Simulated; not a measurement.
# AlP (F-43m): modes against biaxial strain in the (001) plane, part 3 of 3

Wanted: the shifts of the zone-centre modes of AlP (F-43m) with strain.

DFT PBE, scalar-relativistic, plane waves, PAW; PAW set soft_1.

So far, highest optical mode at the zone centre (no LO-TO term) (cm⁻¹): step 4 (zone-centre response at rest) 426; step 6 (strain 4 %) 406.

The database entry behind the starting cell differs from later determinations by our own check (0.1 to 0.3 % short, probably kX units), so it need not match the best structure at ambient conditions.

### Step 8. Modes of this member: biaxial strain of -4 % in the (001) plane

The zone-centre modes follow for biaxial strain of -4 % in the (001) plane, with the response to a field.

input.yaml

```yaml
crystal:
  lattice:
    - [0.0, 2.6434353958, 2.8569916895]
    - [2.6434353958, 0.0, 2.8569916895]
    - [2.6434353958, 2.6434353958, 0.0]
  atoms:
    - { symbol: Al, position: [0.0, 0.0, 0.0] }
    - { symbol: P, position: [0.75, 0.75, 0.75] }
kpoints:
  mp_grid: { grid: [12, 12, 12] }
hamiltonian:
  xc: pbe
  pseudopotentials: { kind: paw, paw: { folder: soft_1 } }
scf:
  occupations: { method: fixed }
output:
  eigenvalues: true
phonons:
  method: dfpt
  dielectric: true
  rigid_motions: translations
```

Launch:

```bash
$ dft run input.yaml --threads 4 --pin off --max-ram 10240MiB --backend cpu --events-out ev --progress --plain --runs-dir out
```

Numbers of over 12 decimals in the logs are rounded to 6 here.

Output:

```text
[...]
Crystal: 2 atoms, lattice volume = 39.928 Å³
Basis set: ecut = 420 eV, 781 PW (Γ), exchange–correlation on 54×54×54 points (8 copies of the dense FFT grid, shifted against one another)
Bands: 8, of which v1, the nominal top of the filled ones, is band 4 counted from 1 (3 counted from 0)
Symmetry: 8 space group operations
k-points: 868 of 1728 (irreducible under 1 space group operation, time reversal used)
[...]
optical modes at Γ + LO–TO along q̂ = [1.0000, 0.0000, 0.0000]:
      ω (cm⁻¹)  modes    IR ((D/Å)²/amu)
[...]
optical modes at Γ + LO–TO along q̂ = [0.0000, 1.0000, 0.0000]:
      ω (cm⁻¹)  modes    IR ((D/Å)²/amu)
[...]
455.26      1             9.4651
        493.65      1             7.3302
  optical modes at Γ + LO–TO along q̂ = [0.0000, 0.0000, 1.0000]:
      ω (cm⁻¹)  modes    IR ((D/Å)²/amu)
        441.44      2            14.6604
        516.77      1             9.4651
[key lines of the parts left out:]
SCF converged after 8 iterations
Free energy (F): -1294.388475 eV
Fermi energy:    5.372236 eV
```

The job ended after 58 s (4 threads of Arm Neoverse V1, shared host; peak memory 1.1 GiB; 3.7 min of CPU time).

This step gave:

| Item | Value |
| --- | --- |
| sum-rule residual before enforcement | 6.58e-5 eV/Å² |
| miss of the charge sum rule | 6.71e-4 e |
| estimated error of the dielectric tensor | 0.02260 |
| estimated error of the Born charges | 0.008627 e |
| highest optical mode at the zone centre (no LO-TO term) | 455.3 cm⁻¹ |
| lowest optical zone-centre mode | 441.4 cm⁻¹ |
| mean high-frequency dielectric constant | 8.166 |
| largest Born charge (third of the trace) | 2.238 e |
| mean static dielectric constant | 10.32 |
| top of the zone-centre spectrum with the field | 516.8 cm⁻¹ |

Without the LO-TO term. Patterns of degenerate modes are one choice out of their space. Modes at Γ, with each element's share of the kinetic energy:

| mode | frequency (cm⁻¹) | symmetry | Al % | P % |
| --- | --- | --- | --- | --- |
| 1 | 0.0 | acoustic | 47 | 53 |
| 2 | 0.0 | acoustic | 47 | 53 |
| 3 | 0.0 | acoustic | 47 | 53 |
| 4 | 441.4 | E | 53 | 47 |
| 5 | 441.4 | E | 53 | 47 |
| 6 | 455.3 | B2 | 53 | 47 |

Transverse modes. Infrared lines, with heights relative to the strongest:

| position (cm⁻¹) | label | relative intensity |
| --- | --- | --- |
| 441 | E | 100 |
| 455 | B2 | 65 |

Without the LO-TO term the lowest optical mode is real, 441 cm⁻¹, and the highest lies at 455.3 cm⁻¹.

For the highest optical mode at the zone centre (no LO-TO term), step 4 gave 426 cm⁻¹; this run, with strain -4 %, gives 455 cm⁻¹ (+7 %).

### Step 9. All members side by side

The members are set side by side, also those not shown above.

Stress is positive in compression; energies are extrapolated to zero smearing, and E0 is that at rest; the axis is the normal of the plane; the edges not held and the atoms are relaxed in each cell. State of the crystal along the series:

| strain (%) | in-plane stress (GPa) | free strain along [001] (%) | E - E0 (meV/atom) | gap on mesh (eV) | ε∞ along the axis | ε∞ across the axis, mean | ε0 along the axis | ε0 across the axis, mean | largest Born charge in size, a third of the trace (e) | top mode with the field, highest of q along x, y and z (cm⁻¹) |
| --- | --- | --- | --- | --- | --- | --- | --- | --- | --- | --- |
| -4 | 5.745 | 3.756 | 28.69 | 1.272 | 8.456 | 8.02 | 10.9 | 10.03 | 2.238 | 516.8 |
| -3 | 4.179 | 2.842 | 15.83 | 1.367 | 8.348 | 8.023 | 10.74 | 10.08 | 2.236 | 508 |
| -2 | 2.704 | 1.912 | 6.903 | 1.458 | 8.255 | 8.041 | 10.6 | 10.16 | 2.237 | 499.3 |
| -1 | 1.315 | 0.9652 | 1.696 | 1.546 | 8.179 | 8.073 | 10.48 | 10.26 | 2.24 | 490.7 |
| 0 | 0.005522 | 0 | 0 | 1.632 | 8.119 | 8.119 | 10.38 | 10.38 | 2.245 | 482.3 |
| 1 | -1.231 | -0.9801 | 1.615 | 1.526 | 8.076 | 8.181 | 10.3 | 10.54 | 2.252 | 478.8 |
| 2 | -2.392 | -1.989 | 6.348 | 1.425 | 8.049 | 8.259 | 10.24 | 10.73 | 2.262 | 475.1 |
| 3 | -3.485 | -3.023 | 14.01 | 1.33 | 8.04 | 8.355 | 10.2 | 10.95 | 2.274 | 471.2 |
| 4 | -4.514 | -4.082 | 24.42 | 1.241 | 8.049 | 8.47 | 10.18 | 11.21 | 2.289 | 467.1 |

Without the LO-TO term; optical modes are counted from below at rest and tracked from member to member by their patterns, and modes that stay within 0.3 cm⁻¹ of each other stand once; labels, where given, are those at rest; the edges not held and the atoms are relaxed in each cell. Optical modes along the series:

| strain (%) | optical mode 1 T2, singlet (cm⁻¹) | optical mode 2 T2, doublet (cm⁻¹) |
| --- | --- | --- |
| -4 | 455.3 | 441.4 |
| -3 | 447.9 | 438.2 |
| -2 | 440.6 | 434.7 |
| -1 | 433.5 | 430.7 |
| 0 | 426.5 | 426.5 |
| 1 | 419.6 | 421.8 |
| 2 | 412.8 | 416.9 |
| 3 | 406.2 | 411.6 |
| 4 | 399.6 | 406.1 |

Value and slope at zero strain of a cubic (a lower polynomial where under five rows exist) through the rows within 2 % of rest. Slopes at rest:

| mode | frequency (cm⁻¹) | shift per percent of strain (cm⁻¹) | shift per GPa of compressive stress (cm⁻¹) |
| --- | --- | --- | --- |
| optical mode 1 T2, singlet | 426.5 | -6.96 | 5.47 |
| optical mode 2 T2, doublet | 426.5 | -4.45 | 3.5 |

### Step 10. Summary of results

| Quantity | Value |
| --- | --- |
| members | 9 |
| highest optical mode at the zone centre (no LO-TO term), at rest | 426.5 cm⁻¹ |
| biaxial modulus in the (001) plane | 127 GPa |
| optical mode 1 T2, singlet, shift per percent | -6.96 cm⁻¹ |
| optical mode 2 T2, doublet, shift per percent | -4.45 cm⁻¹ |

**Reading.** The stress changes by 1.27 GPa for each percent, a biaxial modulus of 127 GPa in the (001) plane. For each percent the free edge responds with -0.97 %. The strain lowers the symmetry: the level at 426.5 cm⁻¹ splits, into 455.3 and 441.4 cm⁻¹ at -4 %. The fastest shift in the table of slopes is -7.0 cm⁻¹ for each percent (optical mode 1 T2, singlet), or 5.5 cm⁻¹ for each GPa of compressive stress. For small strain, the measured shift of a line that Raman or infrared light can see, divided by its slope, estimates the stress, if the state of stress is of this kind. For infrared-active modes these slopes hold for the transverse lines; longitudinal ones carry the field and shift otherwise. These are harmonic frequencies at zero temperature: anharmonic shifts, linewidths and thermal expansion are left out. Only the zone centre was solved, so an instability at another wavevector cannot show here.

[Logs are printed without paths, hosts, clocks, repeated set-up lines and the standing remarks that a program may print on its own settings, such as how far it seeks lower states.]

[Hosts, paths, dates, database ids (printed as entryN), source tags and the programs' standing remarks are cut or masked in the printed files.]
